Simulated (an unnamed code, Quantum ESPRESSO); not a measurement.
## H4C (I-43m): phonons by level of theory

Wanted: the same phonon run on H4C (I-43m) at several levels.

Main program and level: Quantum ESPRESSO 7.5; DFT LDA, scalar-relativistic, plane waves, JTH PAW pseudopotentials.

### 1. The structure

Symmetry: I-43m, No. 217, cubic system. The conventional cell has a = 4.958 Å, b = 4.958 Å, c = 4.958 Å, α = 90.00°, β = 90.00°, γ = 90.00°. H has 1 C at 1.09 Å nearest. Nearest to C lie 4 H at 1.09 Å. Farther neighbours are not listed.

### 2. A probe with smearing

Before anything dear is run, a loose run with smearing shows whether this is a metal and how far the cell is from rest.

Contents of probe.in:

```
&CONTROL
  calculation = 'scf'
  prefix      = 'x'
  outdir      = './tmp'
  pseudo_dir  = './pseudo'
  tprnfor     = .true.
  tstress     = .true.
  verbosity   = 'high'
/
&SYSTEM
  ibrav       = 0
  nat         = 5
  ntyp        = 2
  ecutwfc     = 50.0
  ecutrho     = 250.0
  occupations = 'smearing'
  smearing    = 'gaussian'
  degauss     = 0.01
/
&ELECTRONS
  conv_thr         = 1.0d-07
  mixing_beta      = 0.7
  electron_maxstep = 100
/
ATOMIC_SPECIES
 H       1.0080  H.upf
 C      12.0110  C.upf
CELL_PARAMETERS angstrom
     2.478924680    2.478924680    2.478924680
    -2.478924680    2.478924680    2.478924680
    -2.478924680   -2.478924680    2.478924680
ATOMIC_POSITIONS crystal
 H      0.000000000   0.000000000   0.253687130
 H      0.000000000   0.746312870   0.000000000
 H      0.746312870   0.253687130   0.746312870
 H      0.253687130   0.000000000   0.000000000
 C      0.000000000   0.000000000   0.000000000
K_POINTS automatic
 6 6 6 0 0 0
```

The run is started by

```console
$ OMP_NUM_THREADS=1 mpirun -n 4 pw.x -nk 4 -in probe.in > probe.out
```

What it wrote:

```text
[banners, grids, parts of the stress and lines that vanish by symmetry left out]
Program PWSCF v.7.5
     file H.upf: wavefunction(s)  1S 0S 0P renormalized
     file C.upf: wavefunction(s)  0S 2P 0P renormalized
[...]
kinetic-energy cutoff     =      50.0000  Ry
     charge density cutoff     =     250.0000  Ry
     scf convergence threshold =      1.0E-07
[...]
Exchange-correlation= SLA PW NOGX NOGC
                           (   1   4   0   0   0   0   0)
[...]
24 Sym. Ops. (no inversion) found
[...]
(     0          1          0      )
                  (     0          0          1      )
[...]
( -0.0000000  1.0000000 -0.0000000 )
                  ( -0.0000000 -0.0000000  1.0000000 )
[...]
(     1         -1          1      )
                  (     1          0          0      )
[...]
(  0.0000000  0.0000000  1.0000000 )
                  (  0.0000000 -1.0000000 -0.0000000 )
[...]
number of k points=    16  Gaussian smearing, width (Ry)=  0.0100
[...]
End of self-consistent calculation
[...]
the Fermi energy is    -2.9720 ev
!    total energy              =     -22.47418664 Ry
[...]
convergence has been achieved in   8 iterations
[...]
atom    1 type  1   force =    -0.00765627   -0.00765627    0.00765627
     atom    2 type  1   force =     0.00765627   -0.00765627   -0.00765627
     atom    3 type  1   force =    -0.00765627    0.00765627   -0.00765627
     atom    4 type  1   force =     0.00765627    0.00765627    0.00765627
     atom    5 type  2   force =     0.00000000    0.00000000   -0.00000000
[...]
Total force =     0.026522     Total SCF correction =     0.000049
[...]
total   stress  (Ry/bohr**3)                   (kbar)     P=        5.65
[...]
XML data file, charge density, pseudopotentials, collected wavefunctions

   JOB DONE.
```

The job ended after 2.5 s (4 MPI ranks of Arm Neoverse V1, shared host; 9.6 s of CPU time).

Read from the output:

| Quantity | Value |
| --- | --- |
| volume per atom | 12.19 Å³ |
| pressure | 0.5650 GPa |
| gap on the k-mesh | 7.289 eV |

A gap of 7.3 eV opens on this mesh, so the crystal is taken as an insulator; the start stands at 0.57 GPa.

### 3. Relaxing the cell and atoms

Frequencies change by per cents with a per cent of volume, so the structure is first brought to rest at this level of theory.

Contents of relax.in:

```
&CONTROL
  calculation   = 'vc-relax'
  prefix        = 'x'
  outdir        = './tmp'
  pseudo_dir    = './pseudo'
  tprnfor       = .true.
  tstress       = .true.
  forc_conv_thr = 2.0d-05
  etot_conv_thr = 1.0d-07
  nstep         = 40
/
&SYSTEM
  ibrav       = 0
  nat         = 5
  ntyp        = 2
  ecutwfc     = 50.0
  ecutrho     = 250.0
  occupations = 'fixed'
  nbnd        = 6
/
&ELECTRONS
  conv_thr         = 1.0d-11
  mixing_beta      = 0.7
  electron_maxstep = 100
/
&IONS
/
&CELL
  press_conv_thr = 0.1
/
ATOMIC_SPECIES
 H       1.0080  H.upf
 C      12.0110  C.upf
CELL_PARAMETERS angstrom
     2.478924680    2.478924680    2.478924680
    -2.478924680    2.478924680    2.478924680
    -2.478924680   -2.478924680    2.478924680
ATOMIC_POSITIONS crystal
 H      0.000000000   0.000000000   0.253687130
 H      0.000000000   0.746312870   0.000000000
 H      0.746312870   0.253687130   0.746312870
 H      0.253687130   0.000000000   0.000000000
 C      0.000000000   0.000000000   0.000000000
K_POINTS automatic
 6 6 6 0 0 0
```

The run is started by

```console
$ OMP_NUM_THREADS=1 mpirun -n 4 pw.x -nk 4 -in relax.in > relax.out
```

What it wrote:

```text
[banners, grids, parts of the stress and lines that vanish by symmetry left out]
[banner, memory and clock lines left out]
Program PWSCF v.7.5

[...]
kinetic-energy cutoff     =      50.0000  Ry
     charge density cutoff     =     250.0000  Ry
     scf convergence threshold =      1.0E-11
[...]
energy convergence thresh.=      1.0E-07
     force convergence thresh. =      2.0E-05
     press convergence thresh. =      1.0E-01
     Exchange-correlation= SLA PW NOGX NOGC
                           (   1   4   0   0   0   0   0)
[...]
24 Sym. Ops. (no inversion) found
[...]
number of k points=    16
[...]
End of self-consistent calculation
[...]
highest occupied, lowest unoccupied level (ev):    -6.5606    0.7280
!    total energy              =     -22.47418665 Ry
[...]
convergence has been achieved in  11 iterations
[...]
atom    1 type  1   force =    -0.00764194   -0.00764194    0.00764194
     atom    2 type  1   force =     0.00764194   -0.00764194   -0.00764194
     atom    3 type  1   force =    -0.00764194    0.00764194   -0.00764194
     atom    4 type  1   force =     0.00764194    0.00764194    0.00764194
     atom    5 type  2   force =    -0.00000000   -0.00000000   -0.00000000
     Total force =     0.026472     Total SCF correction =     0.000001
[...]
total   stress  (Ry/bohr**3)                   (kbar)     P=        5.71
[...]
number of bfgs steps    =   0
[...]
CELL_PARAMETERS (angstrom)
[...]
ATOMIC_POSITIONS (crystal)
H               -0.0000000000       -0.0000000000        0.2553184585
H               -0.0000000000        0.7446815415       -0.0000000000
H                0.7446815415        0.2553184585        0.7446815415
H                0.2553184585        0.0000000000       -0.0000000000
[...]
New effective cutoffs (rho, wfc):  248.68   49.90
[...]
End of self-consistent calculation
[...]
highest occupied, lowest unoccupied level (ev):    -6.5244    0.7038
!    total energy              =     -22.47461738 Ry
[...]
convergence has been achieved in  10 iterations
[...]
atom    1 type  1   force =    -0.00168810   -0.00168810    0.00168810
     atom    2 type  1   force =     0.00168810   -0.00168810   -0.00168810
     atom    3 type  1   force =    -0.00168810    0.00168810   -0.00168810
     atom    4 type  1   force =     0.00168810    0.00168810    0.00168810
     atom    5 type  2   force =     0.00000000   -0.00000000    0.00000000
     Total force =     0.005848     Total SCF correction =     0.000001
[...]
total   stress  (Ry/bohr**3)                   (kbar)     P=       -4.48
[...]
number of bfgs steps    =   1
[...]
CELL_PARAMETERS (angstrom)
[...]
ATOMIC_POSITIONS (crystal)
[...]
New effective cutoffs (rho, wfc):  249.09   49.98
[...]
End of self-consistent calculation
[...]
highest occupied, lowest unoccupied level (ev):    -6.5074    0.7098
!    total energy              =     -22.47469145 Ry
[...]
convergence has been achieved in   8 iterations
[...]
atom    1 type  1   force =    -0.00060426   -0.00060426    0.00060426
     atom    2 type  1   force =     0.00060426   -0.00060426   -0.00060426
     atom    3 type  1   force =    -0.00060426    0.00060426   -0.00060426
     atom    4 type  1   force =     0.00060426    0.00060426    0.00060426
[...]
total   stress  (Ry/bohr**3)                   (kbar)     P=       -3.33
[...]
number of bfgs steps    =  15
[...]
highest occupied, lowest unoccupied level (ev):    -4.2671    3.3207
!    total energy              =     -22.48205697 Ry
[...]
convergence has been achieved in   9 iterations
[...]
Total force =     0.003875     Total SCF correction =     0.000001
[...]
total   stress  (Ry/bohr**3)                   (kbar)     P=       -2.26
[...]
number of bfgs steps    =  16
[...]
highest occupied, lowest unoccupied level (ev):    -4.2990    3.2884
!    total energy              =     -22.48207017 Ry
[...]
convergence has been achieved in   6 iterations
[...]
atom    4 type  1   force =    -0.00054204   -0.00054204   -0.00054204
     atom    5 type  2   force =     0.00000000   -0.00000000    0.00000000
     Total force =     0.001878     Total SCF correction =     0.000000
[...]
total   stress  (Ry/bohr**3)                   (kbar)     P=       -1.03
[...]
number of bfgs steps    =  17
[...]
New effective cutoffs (rho, wfc):  338.69   67.96
[...]
highest occupied, lowest unoccupied level (ev):    -4.3355    3.2503
!    total energy              =     -22.48207482 Ry
[...]
convergence has been achieved in   9 iterations
[...]
atom    1 type  1   force =    -0.00002694   -0.00002694    0.00002694
     atom    2 type  1   force =     0.00002694   -0.00002694   -0.00002694
     atom    3 type  1   force =    -0.00002694    0.00002694   -0.00002694
     atom    4 type  1   force =     0.00002694    0.00002694    0.00002694
[...]
Total force =     0.000093     Total SCF correction =     0.000000
[...]
total   stress  (Ry/bohr**3)                   (kbar)     P=        0.10
[...]
number of bfgs steps    =  18
[...]
CELL_PARAMETERS (angstrom)
[...]
ATOMIC_POSITIONS (crystal)
[...]
New effective cutoffs (rho, wfc):  338.64   67.95
[...]
End of self-consistent calculation
[...]
highest occupied, lowest unoccupied level (ev):    -4.3366    3.2485
!    total energy              =     -22.48207484 Ry
[...]
convergence has been achieved in   5 iterations
[...]
Total force =     0.000029     Total SCF correction =     0.000000
[...]
total   stress  (Ry/bohr**3)                   (kbar)     P=        0.03
[...]
bfgs converged in  21 scf cycles and  19 bfgs steps
[...]
End of BFGS Geometry Optimization
     Final enthalpy           =     -22.4820748379 Ry
     File ./tmp/x.bfgs deleted, as requested
[...]
CELL_PARAMETERS (angstrom)
[...]
ATOMIC_POSITIONS (crystal)
[...]
H                0.2987415366       -0.0000000000        0.0000000000
C               -0.0000000000        0.0000000000       -0.0000000000
[...]
Final scf calculation at the relaxed structure.
[...]
kinetic-energy cutoff     =      50.0000  Ry
     charge density cutoff     =     250.0000  Ry
     scf convergence threshold =      1.3E-13
[...]
press convergence thresh. =      1.0E-01
     Exchange-correlation= SLA PW NOGX NOGC
                           (   1   4   0   0   0   0   0)
[...]
24 Sym. Ops. (no inversion) found
[...]
number of k points=    16
[...]
c_bands:  1 eigenvalues not converged
[...]
End of self-consistent calculation
[...]
highest occupied, lowest unoccupied level (ev):    -4.3363    3.2483
!    total energy              =     -22.48163712 Ry
[...]
convergence has been achieved in  18 iterations
[...]
atom    4 type  1   force =     0.00007268    0.00007268    0.00007268
     atom    5 type  2   force =     0.00000000    0.00000000    0.00000000
     Total force =     0.000252     Total SCF correction =     0.000000
[...]
total   stress  (Ry/bohr**3)                   (kbar)     P=       -1.08
[...]
XML data file, charge density, pseudopotentials, collected wavefunctions
```

The job ended after 33 s (4 MPI ranks).

Step by step:

```
step  energy less that of the first step (eV)  largest force (eV/Å)  pressure (GPa)  volume (Å³)
   1                                   0.0000                0.3403            0.57        60.93
   2                                  -0.0059                0.0752           -0.45        61.11
   3                                  -0.0069                0.0269           -0.64        60.96
   4                                  -0.0083                0.0107           -0.79        60.65
   5                                  -0.0104                0.0437           -0.93        60.19
   6                                  -0.0134                0.0778           -1.08        59.50
   7                                  -0.0179                0.1155           -1.26        58.47
   8                                  -0.0247                0.1582           -1.47        56.96
   9                                  -0.0350                0.2062           -1.74        54.74
  10                                  -0.0507                0.2537           -2.04        51.52
  11                                  -0.0744                0.2724           -2.20        46.92
  12                                  -0.1025                0.1885           -1.45        40.56
  13                                  -0.0970                0.0192            1.18        34.93
  14                                  -0.1063                0.1240           -0.73        38.37
  15                                  -0.1065                0.1059           -0.55        38.03
  16                                  -0.1066                0.0936           -0.47        37.98
  17                                  -0.1069                0.0707           -0.33        38.01
  18                                  -0.1071                0.0498           -0.23        38.11
  19                                  -0.1073                0.0241           -0.10        38.26
  20                                  -0.1073                0.0012            0.01        38.45
  21                                  -0.1073                0.0004            0.00        38.46
  22                                  -0.1014                0.0032           -0.11        38.46
```

```
     cell as run  before  after   change
           a (Å)   4.294  3.683  -14.2 %
           b (Å)   4.294  3.683  -14.2 %
           c (Å)   4.294  3.683  -14.2 %
volume (Å³/atom)   12.19   7.69  -36.9 %
```

The atoms that moved most (Å, as changes of fractional coordinates times the final cell):

```
atom      dx      dy      dz  length
  H1  -0.096  -0.096   0.096   0.166
  H2   0.096  -0.096  -0.096   0.166
  H3  -0.096   0.096  -0.096   0.166
  H4   0.096   0.096   0.096   0.166
```

The last row of the table of steps is pw.x's closing run on a basis chosen anew for the final cell, so its energy can jump.

Read from the output:

| Property | Result |
| --- | --- |
| volume per atom | 7.691 Å³ |
| pressure | -0.1080 GPa |
| gap on the k-mesh | 7.585 eV |

The volume changes by -36.9 % from the cell with which this run began.

### 4. Self-consistent run for the response

Perturbation theory inherits every error of the wavefunctions, so the threshold is set near the limit of the arithmetic. With a gap, occupations are fixed, which also allows the response to an electric field.

Contents of scf.in:

```
&CONTROL
  calculation = 'scf'
  prefix      = 'x'
  outdir      = './tmp'
  pseudo_dir  = './pseudo'
  tprnfor     = .true.
  tstress     = .true.
/
&SYSTEM
  ibrav       = 0
  nat         = 5
  ntyp        = 2
  ecutwfc     = 50.0
  ecutrho     = 250.0
  occupations = 'fixed'
  nbnd        = 6
/
&ELECTRONS
  conv_thr         = 1.0d-12
  mixing_beta      = 0.7
  electron_maxstep = 100
/
ATOMIC_SPECIES
 H       1.0080  H.upf
 C      12.0110  C.upf
CELL_PARAMETERS angstrom
     2.126365300    2.126365300    2.126365300
    -2.126365300    2.126365300    2.126365300
    -2.126365300   -2.126365300    2.126365300
ATOMIC_POSITIONS crystal
 H      0.000000000   0.000000000   0.298741537
 H      0.000000000   0.701258463   0.000000000
 H      0.701258463   0.298741537   0.701258463
 H      0.298741537   0.000000000   0.000000000
 C      0.000000000   0.000000000   0.000000000
K_POINTS automatic
 8 8 8 0 0 0
```

The run is started by

```console
$ OMP_NUM_THREADS=1 mpirun -n 4 pw.x -nk 4 -in scf.in > scf.out
```

What it wrote:

```text
[banners, grids, parts of the stress and lines that vanish by symmetry left out]
[banner, memory and clock lines left out]
Program PWSCF v.7.5

[...]
kinetic-energy cutoff     =      50.0000  Ry
     charge density cutoff     =     250.0000  Ry
     scf convergence threshold =      1.0E-12
[...]
Exchange-correlation= SLA PW NOGX NOGC
                           (   1   4   0   0   0   0   0)
[...]
24 Sym. Ops. (no inversion) found
[...]
number of k points=    29
[...]
End of self-consistent calculation
[...]
highest occupied, lowest unoccupied level (ev):    -4.3363    3.2483
!    total energy              =     -22.48163947 Ry
[...]
convergence has been achieved in  13 iterations
[...]
atom    1 type  1   force =    -0.00007431   -0.00007431    0.00007431
     atom    2 type  1   force =     0.00007431   -0.00007431   -0.00007431
     atom    3 type  1   force =    -0.00007431    0.00007431   -0.00007431
     atom    4 type  1   force =     0.00007431    0.00007431    0.00007431
     atom    5 type  2   force =     0.00000000   -0.00000000   -0.00000000
     Total force =     0.000257     Total SCF correction =     0.000000
[...]
total   stress  (Ry/bohr**3)                   (kbar)     P=       -1.08
[...]
XML data file, charge density, pseudopotentials, collected wavefunctions
```

Wall time 2.5 s (4 MPI ranks).

The cell stands at -0.11 GPa, close enough for phonons.

[end of part 1 of 4]

[Host names and launcher messages were left out of these logs when they were recorded.]

[Logs are printed without paths, hosts, clocks, repeated set-up lines and the standing remarks that a program may print on its own settings, such as how far it seeks lower states.]

[Hosts, paths, dates, database ids (printed as entryN), source tags and the programs' standing remarks are cut or masked in the printed files.]
